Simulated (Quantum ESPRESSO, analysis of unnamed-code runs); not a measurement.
Records of electronic-structure calculations.

### MgS (Fm-3m):H_S (+1), modes by finite differences (Quantum ESPRESSO)

The cell holds 54 atoms: 27 Mg, 26 S and 1 H. Its edges and angles: a = 10.987 Å, b = 10.987 Å, c = 10.987 Å, α = 60.0°, β = 60.0°, γ = 60.0°. It derives from MgS. Nearest the centre at fractional (0.500, 0.500, 0.500): H28 at 0.02 Å, Mg29 at 2.64 Å, Mg45 at 2.65 Å, Mg47 at 2.65 Å, Mg35 at 2.66 Å, Mg33 at 2.66 Å, Mg51 at 2.66 Å, S32 at 3.62 Å. The cell carries charge +1.

- method: Quantum ESPRESSO plane-wave DFT, PBEsol, GBRV 1.5 PBEsol potentials; relaxation of all atoms of a defect supercell at fixed charge in a uniform background (and 2 further levels or steps)
- program: Quantum ESPRESSO 7.5 and analysis of the unnamed code runs 0.2.0
- settings of one run: cutoff 612.256 eV, 221 bands, valence H: 1.0, Mg: 10.0, S: 6.0 e, potential kinds H: us, Mg: us, S: us
- cost: 43 runs, 45 min in all on 4 MPI ranks of Arm Neoverse V2, shared host (the runs of this entry)
- notes: The cell carries charge +1 in a uniform background. Limits: harmonic modes at zero temperature, one cell at the zone centre, and PBEsol’s own bond lengths, which move frequencies by a few per cent; hydrogen in a bridge or a short hydrogen bond is strongly anharmonic, and modes on the outer displaced atoms depend on the cut.
- atoms displaced: 7
- highest modes: 497 (3 modes), 280 (3 modes), 265, 242 (3 modes) cm⁻¹
- highest mode lies on: H28, share 0.92

The highest mode lies at 497 cm⁻¹, with a share of 0.92 on H28. In the relaxed cell the nearest neighbours of H28 are Mg29 at 2.62 Å, Mg45 at 2.65 Å and Mg47 at 2.65 Å.

[Hosts, paths, dates, database ids (printed as entryN), source tags and the programs' standing remarks are cut or masked in the printed files.]
